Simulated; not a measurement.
## Ni_C in C (Fd-3m), charge +1

Wanted: the geometry of Ni_C at charge +1 in C (Fd-3m), and the states that it brings. We take a cell of 128 host atoms with 1 C taken out and 1 Ni put in.

Program: an electronic-structure code. Level of theory: plane-wave PAW DFT, PBEsol; relaxation and single points of a defect supercell at fixed charge in a uniform background. Results are calculated unless marked as measured.

## (1) Starting point

The cell holds 128 atoms: 127 C and 1 Ni. Cell: a = 10.052 Å, b = 10.052 Å, c = 10.052 Å, α = 60.0°, β = 60.0°, γ = 60.0°. It derives from C (space group Fd-3m). Nearest the centre at fractional (0.500, 0.500, 0.500): Ni85 at 0.00 Å, C86 at 1.54 Å, C54 at 1.54 Å, C78 at 1.54 Å, C84 at 1.54 Å, C53 at 2.51 Å, C55 at 2.51 Å, C83 at 2.51 Å. The cell carries charge +1.

Screening for the image-charge correction: ε∞ = 5.87, ε0 = 5.87, from a response run on this crystal (DFPT, PBEsol) at that run's own cell.

The cell's shortest repeat is 10.1 Å.

The run is spin-polarised, with the moment locked to 1 μB.

## (2) Relaxing the atoms, PBEsol

Random displacements of about 0.05 Å break the site symmetry at the start, so that the relaxation can reach a distorted minimum if there is one. Forces are taken at one point at (¼, ¼, ¼). The cell holds 1 electron fewer than the neutral one, with a uniform background that keeps it neutral on the whole. The electron count is odd, so at least one spin is unpaired; this run locks the moment at 1 μB.

Input file qp1_M1.relax/input.yaml:

```yaml
crystal:
  lattice:
    - [0.0, 1.77688093, 1.77688093]
    - [1.77688093, 0.0, 1.77688093]
    - [1.77688093, 1.77688093, 0.0]
  atoms:
    - { symbol: C, position: [0.0, 0.0, 0.0] }
    - { symbol: C, position: [0.25, 0.25, 0.25] }
  supercell: [4, 4, 4]
  defects: [{ substitution: { at: 84, symbol: Ni } }]
total_charge: 1
basis:
  ecutwfc: 420
  xc_grid: 2
hamiltonian:
  xc: pbesol
  pseudopotentials: { kind: paw, paw: { folder: soft_1 }, xc_functional: pbe }
kpoints:
  mp_grid: { grid: [1, 1, 1], shift: [0.25, 0.25, 0.25] }
magnetization:
  spin_polarized: true
  initial_magnetization: 1
  spin_locking: { lock_magnetization: hard }
scf:
  occupations: { method: fixed }
  max_iter: 60
output:
  forces: true
  charged_corrections: { epsilon: 5.87, static_epsilon: 5.87 }
relax:
  f_tol: 0.02
  max_steps: 80
  random_displacement: { amplitude: 0.05, seed: 2070 }
checkpoint:
  write: "../qp1_M1.relax.run"
  compress: false
  write_wavefunctions: true
  write_every: 100000
```

Started as:

```
$ dft run input.yaml --threads 4 --pin off --max-ram 7536MiB --backend cpu --events-out ev --progress --plain --runs-dir out
```

Numbers of over 12 decimals in the logs are rounded to 6 here.

The log of the run:

```text
[... repeated set-up lines and file paths are left out, and long positions are rounded to six places ...]
Engine: dft, aarch64-unknown-linux-gnu
Pseudopotentials: kind: paw
Pseudopotential: C, paw, valence charge 4, recommended cutoff 420 eV (normal), soft_1/C.paw
Pseudopotential: Ni, paw, valence charge 18, recommended cutoff 420 eV (normal), soft_1/Ni.paw
Functional definition: PBEsol
  exchange = pbesol_x
  correlation = pbesol_c
Crystal: 128 atoms, lattice volume = 718.100 Å³
Basis set: ecut = 420 eV, 14163 PW (Γ), exchange–correlation on 144×144×144 points (8 copies of the dense FFT grid, shifted against one another)
Bands: 391, of which v1, the nominal top of the filled ones, is band 263 counted from 1 (262 counted from 0)
Symmetry: 1 space group operations
k-points: 1
Non-local potential: C, projectors of the file, l = 0: 2, l = 1: 2, l = 2: 1
Non-local potential: Ni, projectors of the file, l = 0: 3, l = 1: 2, l = 2: 3, l = 3: 1
PAW form: soft (Blöchl's): semilocal exchange-correlation on the pseudo side does not see the compensation charge
PAW frozen core: C, regenerated for the run's functional, and the local potential with it (the file was generated under x = pbe(κ = 0.804, μ = 0.219515), c = pbe(β = 0.066725))
PAW frozen core: Ni, regenerated for the run's functional, and the local potential with it (the file was generated under x = pbe(κ = 0.804, μ = 0.219515), c = pbe(β = 0.066725))
PAW one-centre angular grid: C, 110 points (default); XC on 64 Gauss nodes
PAW one-centre angular grid: Ni, 590 points (default); XC on 64 Gauss nodes
Initial density: superposition of atomic densities (chi_scale 0.1, normalization cell, long waves kept (reshape's long-wave potential 0.37 eV rms))
Starting moments: Σ|m| = 1 μB on 128 of 128 sites
Initial wavefunctions: pseudopotential atomic-orbital guess
Functional: x = pbesol(κ = 0.804, μ = 0.123457), c = pbesol(β = 0.046)
SCF iter   1: F=—  HF=-37172.319996 eV  |F-HF|=—  |Δ(HF+E_count)|=         —  Δρ=8.38e-2 (↑8.38e-2 ↓8.30e-2)  dr2=2.19e2  dr2_m=7.88e-3  M=1.000 μB ∫|m|=1.000 μB  β_m=0.30  ethr=3.10e-3  ⟨swp⟩=5.0  Hψ=2622  notcnv=0  defer=252
preconditioner: auto → Resta (q_TF=auto, 2.590 Å⁻¹)  ε∞=4.4  [insulator: Δε(μ)=0.101 eV  Ē_g=17.188 eV  n_scr=180 (ndim 8)  ℏωp=31.5 eV  f_vac=0.000  ε∞_Penn≈4.4]
spin=Collinear: Resta preconditioning applied to the charge; magnetization (m = ρ↑ − ρ↓) channel mixes plain (no charge-response kernel on spin).
SCF iter   2: F=—  HF=-37146.030957 eV  |F-HF|=—  |Δ(HF+E_count)|=    2.63e1  Δρ=6.13e-2 (↑5.69e-2 ↓6.13e-2)  dr2=6.58e1  dr2_m=2.45e-1  M=1.000 μB ∫|m|=1.012 μB  β_m=0.35  ethr=3.10e-3  ⟨swp⟩=4.0  Hψ=1365  notcnv=0  defer=250
SCF iter   3: F=—  HF=-37133.831205 eV  |F-HF|=—  |Δ(HF+E_count)|=    1.22e1  Δρ=3.91e-2 (↑3.91e-2 ↓3.80e-2)  dr2=3.20e1  dr2_m=6.07e-2  M=1.000 μB ∫|m|=1.017 μB  β_m=0.48  ethr=3.10e-3  ⟨swp⟩=4.5  Hψ=1363  notcnv=0  defer=252
SCF iter   4: F=—  HF=-37123.553069 eV  |F-HF|=—  |Δ(HF+E_count)|=    1.03e1  Δρ=1.30e-2 (↑1.18e-2 ↓1.30e-2)  dr2=3.01e0  dr2_m=6.10e-3  M=1.000 μB ∫|m|=1.068 μB  β_m=0.44  ethr=3.10e-3  ⟨swp⟩=3.0  Hψ=1333  notcnv=0  defer=252
SCF iter   5: F=—  HF=-37123.012384 eV  |F-HF|=—  |Δ(HF+E_count)|=   5.41e-1  Δρ=3.55e-3 (↑3.43e-3 ↓3.55e-3)  dr2=3.69e-1  dr2_m=8.58e-4  M=1.000 μB ∫|m|=1.081 μB  β_m=0.72  ethr=5.73e-4  ⟨swp⟩=3.0  Hψ=1070  notcnv=0  defer=253
SCF iter   6: F=—  HF=-37123.088246 eV  |F-HF|=—  |Δ(HF+E_count)|=   7.59e-2  Δρ=1.79e-3 (↑1.70e-3 ↓1.79e-3)  dr2=1.05e-1  dr2_m=1.13e-4  M=1.000 μB ∫|m|=1.083 μB  β_m=0.76  ethr=7.02e-5  ⟨swp⟩=3.0  Hψ=967  notcnv=0  defer=253
SCF iter   7: F=—  HF=-37123.081073 eV  |F-HF|=—  |Δ(HF+E_count)|=   7.17e-3  Δρ=5.48e-4 (↑4.59e-4 ↓5.48e-4)  dr2=1.96e-2  dr2_m=6.62e-5  M=1.000 μB ∫|m|=1.082 μB  β_m=0.73  ethr=2.00e-5  ⟨swp⟩=2.5  Hψ=781  notcnv=0  defer=253
SCF iter   8: F=—  HF=-37123.078606 eV  |F-HF|=—  |Δ(HF+E_count)|=   2.47e-3  Δρ=2.68e-4 (↑2.39e-4 ↓2.68e-4)  dr2=3.83e-3  dr2_m=3.26e-5  M=1.000 μB ∫|m|=1.083 μB  β_m=0.83  ethr=3.73e-6  ⟨swp⟩=3.0  Hψ=703  notcnv=0  defer=253
SCF iter   9: F=—  HF=-37123.077331 eV  |F-HF|=—  |Δ(HF+E_count)|=   1.27e-3  Δρ=1.25e-4 (↑1.14e-4 ↓1.25e-4)  dr2=9.65e-4  dr2_m=1.27e-5  M=1.000 μB ∫|m|=1.083 μB  β_m=0.80  ethr=7.29e-7  ⟨swp⟩=2.0  Hψ=807  notcnv=0  defer=252
SCF iter  10: F=—  HF=-37123.077151 eV  |F-HF|=—  |Δ(HF+E_count)|=   1.81e-4  Δρ=6.14e-5 (↑6.14e-5 ↓5.78e-5)  dr2=8.22e-5  dr2_m=3.16e-7  M=1.000 μB ∫|m|=1.084 μB  β_m=0.80  ethr=1.84e-7  ⟨swp⟩=2.5  Hψ=1065  notcnv=0  defer=253
SCF iter  11: F=—  HF=-37123.077140 eV  |F-HF|=—  |Δ(HF+E_count)|=   1.08e-5  Δρ=1.52e-5 (↑1.52e-5 ↓1.11e-5)  dr2=3.31e-6  dr2_m=7.75e-8  M=1.000 μB ∫|m|=1.084 μB  β_m=0.87  ethr=1.90e-9  ⟨swp⟩=2.5  Hψ=2134  notcnv=0
SCF iter  12: F=-37123.077139 eV  HF=-37123.077139 eV  |F-HF|=3.60e-7  |Δ(HF+E_count)|=   3.45e-7  Δρ=5.04e-6 (↑3.93e-6 ↓5.04e-6)  dr2=3.56e-7  dr2_m=5.65e-9  M=1.000 μB ∫|m|=1.085 μB  ethr=6.31e-10  ⟨swp⟩=3.0  Hψ=1832  notcnv=0
SCF 1 converged in 12 iterations: F = -37123.077139 eV  dr2 = 3.56e-7
  greatest PAW one-centre occupation: 1.002 electrons in one spin orbital (limit 2), on the Ni atom at site 84 (counted from 0), in its partial waves of l = 1
relax step   1: F+E_penalty+E_count = -37123.07713904 eV  Δ(F+E_penalty+E_count) = +0.000e0 eV  max|allowed force component| = 1.167e1 eV/Å  Δτ_max = 0.0000 Å  (12 SCF iters, dr2 threshold 1.00e-5 eV, accepted)
[... the SCF cycles and remarks between the steps are left out from here to the last step ...]
relax step   2: F+E_penalty+E_count = -37132.62723774 eV  Δ(F+E_penalty+E_count) = -9.550e0 eV  max|allowed force component| = 5.786e0 eV/Å  Δτ_max = 0.1157 Å  (7 SCF iters, dr2 threshold 1.00e-4 eV, accepted)
relax step   3: F+E_penalty+E_count = -37135.46004502 eV  Δ(F+E_penalty+E_count) = -2.833e0 eV  max|allowed force component| = 1.928e0 eV/Å  Δτ_max = 0.2000 Å  (8 SCF iters, dr2 threshold 1.00e-4 eV, accepted)
relax step   4: F+E_penalty+E_count = -37135.68561771 eV  Δ(F+E_penalty+E_count) = -2.256e-1 eV  max|allowed force component| = 8.639e-1 eV/Å  Δτ_max = 0.1577 Å  (8 SCF iters, dr2 threshold 1.00e-4 eV, accepted)
relax step   5: F+E_penalty+E_count = -37135.66522775 eV  Δ(F+E_penalty+E_count) = +2.039e-2 eV  max|allowed force component| = 6.941e-1 eV/Å  Δτ_max = 0.0708 Å  (7 SCF iters, dr2 threshold 8.29e-5 eV, rejected (line search))
relax step   6: F+E_penalty+E_count = -37135.74456594 eV  Δ(F+E_penalty+E_count) = -5.895e-2 eV  max|allowed force component| = 8.179e-2 eV/Å  Δτ_max = 0.0346 Å  (9 SCF iters, accepted)
relax step   7: F+E_penalty+E_count = -37135.74585241 eV  Δ(F+E_penalty+E_count) = -1.286e-3 eV  max|allowed force component| = 2.842e-2 eV/Å  Δτ_max = 0.0063 Å  (7 SCF iters, dr2 threshold 4.18e-7 eV, accepted)
relax step   8: F+E_penalty+E_count = -37135.74600623 eV  Δ(F+E_penalty+E_count) = -1.538e-4 eV  max|allowed force component| = 2.227e-2 eV/Å  Δτ_max = 0.0010 Å  (7 SCF iters, accepted)
relax step   9: F+E_penalty+E_count = -37135.74589300 eV  Δ(F+E_penalty+E_count) = +1.132e-4 eV  max|allowed force component| = 5.973e-2 eV/Å  Δτ_max = 0.0063 Å  (8 SCF iters, rejected (line search))
SCF iter   1: F=—  HF=-37135.746906 eV  |F-HF|=—  |Δ(HF+E_count)|=         —  Δρ=2.35e-4 (↑2.35e-4 ↓1.37e-4)  dr2=4.50e-4  dr2_m=7.42e-5  M=1.000 μB ∫|m|=1.099 μB  β_m=0.30  ethr=1.31e-6  ⟨swp⟩=5.0  Hψ=1481  notcnv=0  defer=253
SCF iter   2: F=—  HF=-37135.746828 eV  |F-HF|=—  |Δ(HF+E_count)|=   7.78e-5  Δρ=1.51e-4 (↑1.51e-4 ↓9.40e-5)  dr2=1.46e-4  dr2_m=3.44e-5  M=1.000 μB ∫|m|=1.099 μB  β_m=0.53  ethr=8.57e-8  ⟨swp⟩=2.0  Hψ=891  notcnv=0  defer=240
SCF iter   3: F=—  HF=-37135.746824 eV  |F-HF|=—  |Δ(HF+E_count)|=   4.47e-6  Δρ=3.42e-5 (↑3.42e-5 ↓2.60e-5)  dr2=6.55e-6  dr2_m=2.59e-6  M=1.000 μB ∫|m|=1.099 μB  β_m=0.63  ethr=2.78e-8  ⟨swp⟩=2.0  Hψ=1067  notcnv=0  defer=240
SCF iter   4: F=—  HF=-37135.746142 eV  |F-HF|=—  |Δ(HF+E_count)|=   6.82e-4  Δρ=3.02e-5 (↑2.66e-5 ↓3.02e-5)  dr2=1.58e-5  dr2_m=1.97e-7  M=1.000 μB ∫|m|=1.099 μB  β_m=0.63  ethr=1.25e-9  ⟨swp⟩=3.0  Hψ=1128  notcnv=0  defer=240
SCF iter   5: F=—  HF=-37135.746141 eV  |F-HF|=—  |Δ(HF+E_count)|=   1.31e-6  Δρ=1.23e-5 (↑1.07e-5 ↓1.23e-5)  dr2=2.40e-6  dr2_m=1.00e-7  M=1.000 μB ∫|m|=1.099 μB  β_m=0.62  ethr=1.25e-9  ⟨swp⟩=3.0  Hψ=1128  notcnv=0  defer=240
SCF iter   6: F=—  HF=-37135.746141 eV  |F-HF|=—  |Δ(HF+E_count)|=   1.68e-7  Δρ=2.78e-6 (↑2.78e-6 ↓2.42e-6)  dr2=1.02e-7  dr2_m=1.47e-8  M=1.000 μB ∫|m|=1.099 μB  β_m=0.75  ethr=4.58e-10  ⟨swp⟩=2.0  Hψ=1059  notcnv=0  defer=240
iter 7 did not close the SCF: its close was put off for a magnetic moment that had not settled (scf_convergence_deferred on its scf_iter line)
SCF iter   7: F=-37135.746141 eV  HF=-37135.746141 eV  |F-HF|=2.61e-9  |Δ(HF+E_count)|=   1.68e-9  Δρ=6.29e-7 (↑6.29e-7 ↓5.11e-7)  dr2=4.22e-9  dr2_m=9.18e-10  M=1.000 μB ∫|m|=1.099 μB  β_m=0.83  ethr=1.90e-11  ⟨swp⟩=3.5  Hψ=1858  notcnv=0
SCF iter   8: F=-37135.746141 eV  HF=-37135.746141 eV  |F-HF|=4.37e-11  |Δ(HF+E_count)|=  3.27e-10  Δρ=9.56e-8 (↑9.56e-8 ↓9.34e-8)  dr2=9.89e-11  dr2_m=3.51e-11  M=1.000 μB ∫|m|=1.099 μB  ethr=1.00e-12  ⟨swp⟩=1.0  Hψ=1857  notcnv=0
SCF 10 converged in 8 iterations: F = -37135.746141 eV  dr2 = 9.89e-11
relax step  10: F+E_penalty+E_count = -37135.74614052 eV  Δ(F+E_penalty+E_count) = -1.343e-4 eV  max|allowed force component| = 1.473e-2 eV/Å  Δτ_max = 0.0031 Å  (8 SCF iters, accepted)
NSCF: frozen V_eff on 1 k-points
the band table was solved once a step of the walk had ended and its energy, with any forces and stress, was formed, with the checks that follow a solve (3411 applications of the Hamiltonian). They found nothing against the state; [...]
SCF converged after 8 iterations
Stability checked in part: among states of this total moment the steps that led to this state did not find it unstable. No probe was made; neither looks for a lower state of another moment (fixed_total_moment; see scf.lower_state_search)
Magnetization: 1.0000 μB (263.0000 up, 262.0000 down)
Absolute magnetization: 1.1020 μB (∫|ρ↑−ρ↓|, with the PAW one-centre terms)
Spin contamination: 0.0017 ħ² per cell (⟨S²⟩ above its minimum at these occupations)
Per-site moments (μB) at R_I (Å): [(-4.216117694889067e-5, 0.634171), (0.000127703, 0.634177), (4.3004874740430836e-5, 0.633894), [... 125 left out ...]
Free energy (F): -37135.746141 eV
Harris-Foulkes:  -37135.746141 eV  (|F-HF|=4.37e-11)
Internal energy: -37135.746141 eV  (E = F + TS)
E sigma→0 (E₀):  -37135.746141 eV
Fermi energy:    14.857618 (↑ 14.857618, ↓ 13.348975) eV
--- Per-component energies (eV) ---
  E_band       = 1958.692231
  E_kinetic    = 11783.981967
  E_local      = -11470.999589  (includes V_loc(G=0)·N_el)
  E_nonlocal   = 2806.710425
  E_hartree    = 4022.768635
  E_xc         = -6135.477828
  E_vxc        = -7607.522258  (∫ρ·V_xc dr)
  E_paw        = -13829.919442  (= ΣΔE_a)
  E_vpaw       = -1599.019368  (= ΣTr[D̂ρ^β])
  E_aug_tail   = 0.003493  (compensation charges beyond the density's cutoff)
  E_ewald      = -24315.690852
  E_core_change = 2.877051  (= ΣΔE_core)
  E_smearing   = -0.000000  (= −TS)
  E_closure    = -0.000000  (closes the sum)
  E_deformation_potential = 22.051288  (in the stress; not in F)
  Σ components = -37135.746141   (vs F -37135.746141, Δ=0.00e0)
--- Forces (eV/Å), atoms counted from 1 ---
  atom   1  C     -0.00011012    -0.00020938    -0.00016044
  atom   2  C      0.00010547     0.00002876    -0.00028950
  [... 50 atoms left out ...]
  atom  53  C     -0.00663838    -0.00437372    -0.00760023
  atom  54  C      0.00259044    -0.00256213    -0.00789639
  atom  55  C      0.00060654     0.00079290    -0.00178989
  [... 5 atoms left out ...]
  atom  61  C     -0.00036169     0.00166112     0.00140374
  [... 16 atoms left out ...]
  atom  78  C     -0.00039538     0.00180564    -0.01010020
  atom  79  C      0.00089481     0.00003255    -0.00028386
  [... 4 atoms left out ...]
  atom  84  C      0.01146399     0.00935330     0.00983079
  atom  85  Ni     0.00252474     0.00307766    -0.00279095
  atom  86  C     -0.00992315    -0.00635118     0.01472768
  atom  87  C     -0.00032087    -0.00022804    -0.00081108
  [... 41 atoms left out ...]
  max |Σ_I F_I| component: 5.00e-6 eV/Å
--- Charged-cell corrections in eV (Makov–Payne, q = +1.000 e, ε = 5.870) ---
  F (periodic)     = -37135.746141  (uncorrected; the corrections below are reported, never added to it)
  E_corr1          = +0.395605  (monopole, q²α_M/2εL)
  F Makov-Payne    = -37135.350536  (F + E_corr1; no measured alignment; for a localised charge, not one spread in a band: unchecked)
  no potential alignment in this run, which stands beside a crystal: run the host's input off dft write-host-input, and read the two finished runs by dft place-levels (neither reads a slab, a wire or a sheet, whose cell leaves a vacuum)
--- Band table (eV) ---
  k-point 0 ↑: bands = ["-90.2862", "-50.9105", "-50.9094", "-50.8159", [... 383 left out ...] "24.5383", "24.6739", "24.6743", "24.7023"]
  k-point 0 ↓: bands = ["-89.9939", "-50.7227", "-50.6958", "-50.3553", [... 383 left out ...] "24.5440", "24.6804", "24.6810", "24.7054"]
--- Relaxed structure (10 steps of the walk, 8 accepted, 0 SCFs on fresh bases) ---
  F+E_penalty+E_count = -37135.74614052 eV   max|allowed force component| = 1.473e-2 eV/Å
  atoms:
    - { symbol: C, position: [-7.386545207200827e-5, -0.000526, 0.000481] }
    - { symbol: C, position: [0.062465, 0.062007, 0.062974] }
    [... 50 atoms left out ...]
    - { symbol: C, position: [0.246927, 0.499496, 0.500336] }
    - { symbol: C, position: [0.288508, 0.568651, 0.569469] }
    - { symbol: C, position: [0.248971, 0.499168, 0.751965] }
    [... 5 atoms left out ...]
    - { symbol: C, position: [0.248836, 0.751137, 0.500073] }
    [... 16 atoms left out ...]
    - { symbol: C, position: [0.569114, 0.287971, 0.569431] }
    - { symbol: C, position: [0.499617, 0.248511, 0.751945] }
    [... 4 atoms left out ...]
    - { symbol: C, position: [0.568930, 0.568438, 0.288077] }
    - { symbol: Ni, position: [0.503083, 0.502505, 0.502140] }
    - { symbol: C, position: [0.573370, 0.573022, 0.574960] }
    - { symbol: C, position: [0.500979, 0.500555, 0.754395] }
    [... 41 atoms left out ...]
```

Run time: 6.7 min. Hardware: 4 threads of Arm Neoverse V1, shared host; peak memory 3.4 GiB.

The steps of the relaxation:

```
step  energy less that of the first step (eV)  largest force component (eV/Å)
   1                                   0.0000                         11.6747
   2                                  -9.5501                          5.7860
   3                                 -12.3829                          1.9278
   4                                 -12.6085                          0.8639
   5                                 -12.5881                          0.6941
   6                                 -12.6674                          0.0818
   7                                 -12.6687                          0.0284
   8                                 -12.6689                          0.0223
   9                                 -12.6688                          0.0597
  10                                 -12.6690                          0.0147
```

Relaxation steps 5, 9 were tried and not accepted.

The atoms that moved most (Å, from the sites as typed, ahead of the random displacement, the mean shift of all atoms taken out):

| atom | dx | dy | dz | length |
| --- | --- | --- | --- | --- |
| C86 | 0.162 | 0.162 | 0.155 | 0.277 |
| C84 | -0.132 | -0.132 | 0.091 | 0.208 |
| C78 | -0.126 | 0.092 | -0.125 | 0.200 |
| C54 | 0.092 | -0.125 | -0.124 | 0.199 |
| Ni85 | 0.032 | 0.033 | 0.043 | 0.063 |
| C87 | 0.034 | 0.034 | 0.014 | 0.050 |
| C93 | 0.032 | 0.015 | 0.030 | 0.047 |
| C117 | 0.015 | 0.032 | 0.030 | 0.046 |

The largest force component ends at 0.0147 eV/Å, within the tolerance of 0.02 eV/Å. The energy fell by 12.67 eV, counted from the randomly displaced start.

Neighbours of Ni85 at the end:

```
atom  distance (Å)
 C86         1.753
 C84         1.759
 C78         1.763
 C54         1.763
C117         2.503
 C93         2.505
 C87         2.515
C115         2.520
 C91         2.520
C109         2.527
 C61         2.528
 C79         2.533
 C55         2.533
```

(Part 1 of 2 ends here.)

[Logs are printed without paths, hosts, clocks, repeated set-up lines and the standing remarks that a program may print on its own settings, such as how far it seeks lower states.]

[Hosts, paths, dates, database ids (printed as entryN), source tags and the programs' standing remarks are cut or masked in the printed files.]

[A defect's name tells the site on which it was built; relaxed atoms can leave that site.]

[For some hosts the program warned that the k-mesh of the response run may be too coarse for force constants and the static dielectric constant; such warnings are not shown here.]
